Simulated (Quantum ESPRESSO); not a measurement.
# Calculated records

```
Core-hole calculation of the Ti K edge in TiZnO3 (R3c)
1.0
     2.57096    1.48434    4.65057
    -2.57096    1.48434    4.65057
     0.00000   -2.96868    4.65057
Zn Ti O
2 2 6
Direct
  0.72030 0.72030 0.72030
  0.22030 0.22030 0.22030
  0.99899 0.99899 0.99899
  0.49899 0.49899 0.49899
  0.27862 0.89393 0.63770
  0.63770 0.27862 0.89393
  0.89393 0.63770 0.27862
  0.39393 0.77862 0.13770
  0.13770 0.39393 0.77862
  0.77862 0.13770 0.39393
# method: X-ray absorption near-edge structure, plane-wave PAW LDA, one-electron final states by a Lanczos continued fraction (and 2 further levels or steps)
# program: Quantum ESPRESSO 7.5
# settings of one run: absorber element Ti, edge K, core hole FCH, operator dipole, 5×5×5 k-mesh, broadening Lorentzian half width 0.4 eV, core width tabulated 0.94 eV, cutoff 47 Ry, hole distance 5.142 Å
# notes: The strongest dipole feature below the main edge lies at 2.0 eV (height 0.38); the site lacks an inversion centre, which allows local p–d mixing besides the mixing with the neighbours’ empty states; the run doesn’t separate the two. The holes are only 5.1 Å apart, so the shape is probably not converged with cell size; no larger cell was run here. The structure is a computed Materials Project entry and may be a hypothetical form.
# absorber and edge: Ti K, atom 3 of the ground-state input (counted from 1)
# surroundings: 3 O at 1.87 Å and 3 O at 2.16 Å (distorted octahedral, site symmetry 3)
# highest intensity below 24 eV: 17.8 eV above the zero, height 3.08
# photon energy of the zero, with the added terms: 4949.8 eV (raw 4972.4 eV; LDA puts this hole about 13 eV below PBE, itself good to a few eV)
```

Wall times in the study that this comes from, which may hold more runs than are used here (LDA, TiZnO3, 10 atoms), on shared hosts:

| program | run | k-mesh | cutoff | core hole | hardware | wall time |
| --- | --- | --- | --- | --- | --- | --- |
| Quantum ESPRESSO's pw.x | SCF | 6×6×6 | 47 Ry | – | 4 MPI ranks of AMD EPYC 9R14 (Zen 4) | 48 s |
| Quantum ESPRESSO's xspectra.x | absorption spectrum | 4×4×4 | 47 Ry | – | 4 MPI ranks of AMD EPYC 9R14 (Zen 4) | 40 s |
| Quantum ESPRESSO's xspectra.x | a stored spectrum broadened anew | 4×4×4 | 47 Ry | – | 1 thread of AMD EPYC 9R14 (Zen 4) | 2.9 s |
| Quantum ESPRESSO's pw.x | SCF | 5×5×5 | 47 Ry | – | 4 MPI ranks of AMD EPYC 9R14 (Zen 4) | 35 s |
| Quantum ESPRESSO's ld1.x | pseudopotential | – | – | FCH | 1 thread of AMD EPYC 9R14 (Zen 4) | 1 s |
| Quantum ESPRESSO's pw.x | SCF | 5×5×5 | 47 Ry | FCH | 4 MPI ranks of AMD EPYC 9R14 (Zen 4) | 40 s |
| Quantum ESPRESSO's xspectra.x | absorption spectrum | 5×5×5 | 47 Ry | FCH | 4 MPI ranks of AMD EPYC 9R14 (Zen 4) | 74 s |
| Quantum ESPRESSO's xspectra.x | a stored spectrum broadened anew | 5×5×5 | 47 Ry | FCH | 1 thread of AMD EPYC 9R14 (Zen 4) | 4.4 s |
| Quantum ESPRESSO's xspectra.x | absorption spectrum (altered settings) | 5×5×5 | 47 Ry | FCH | 4 MPI ranks of AMD EPYC 9R14 (Zen 4) | 80 s |
| Quantum ESPRESSO's pw.x | SCF | 5×5×5 | 75 Ry | – | 4 MPI ranks of AMD EPYC 9R14 (Zen 4) | 64 s |
| Quantum ESPRESSO's pw.x | SCF | 5×5×5 | 75 Ry | FCH | 4 MPI ranks of AMD EPYC 9R14 (Zen 4) | 90 s |
| Quantum ESPRESSO's xspectra.x | absorption spectrum | 5×5×5 | 75 Ry | FCH | 4 MPI ranks of AMD EPYC 9R14 (Zen 4) | 3.4 min |

Each time is that of one step. Some steps read the files of earlier runs, which need not all be listed here.

[Logs are printed without paths, hosts, clocks, repeated set-up lines and the standing remarks that a program may print on its own settings, such as how far it seeks lower states.]

[Hosts, paths, dates, database ids (printed as entryN), source tags and the programs' standing remarks are cut or masked in the printed files.]

[Lists of maxima count a maximum above −3 eV only where it reaches 4 % of the highest in the window and stands out from its surroundings by 2 % of it (1.5 % where it reaches 55 %); shoulders and weaker maxima are passed over, and of the rest the first, up to two pre-edge ones and the few strongest are named.]
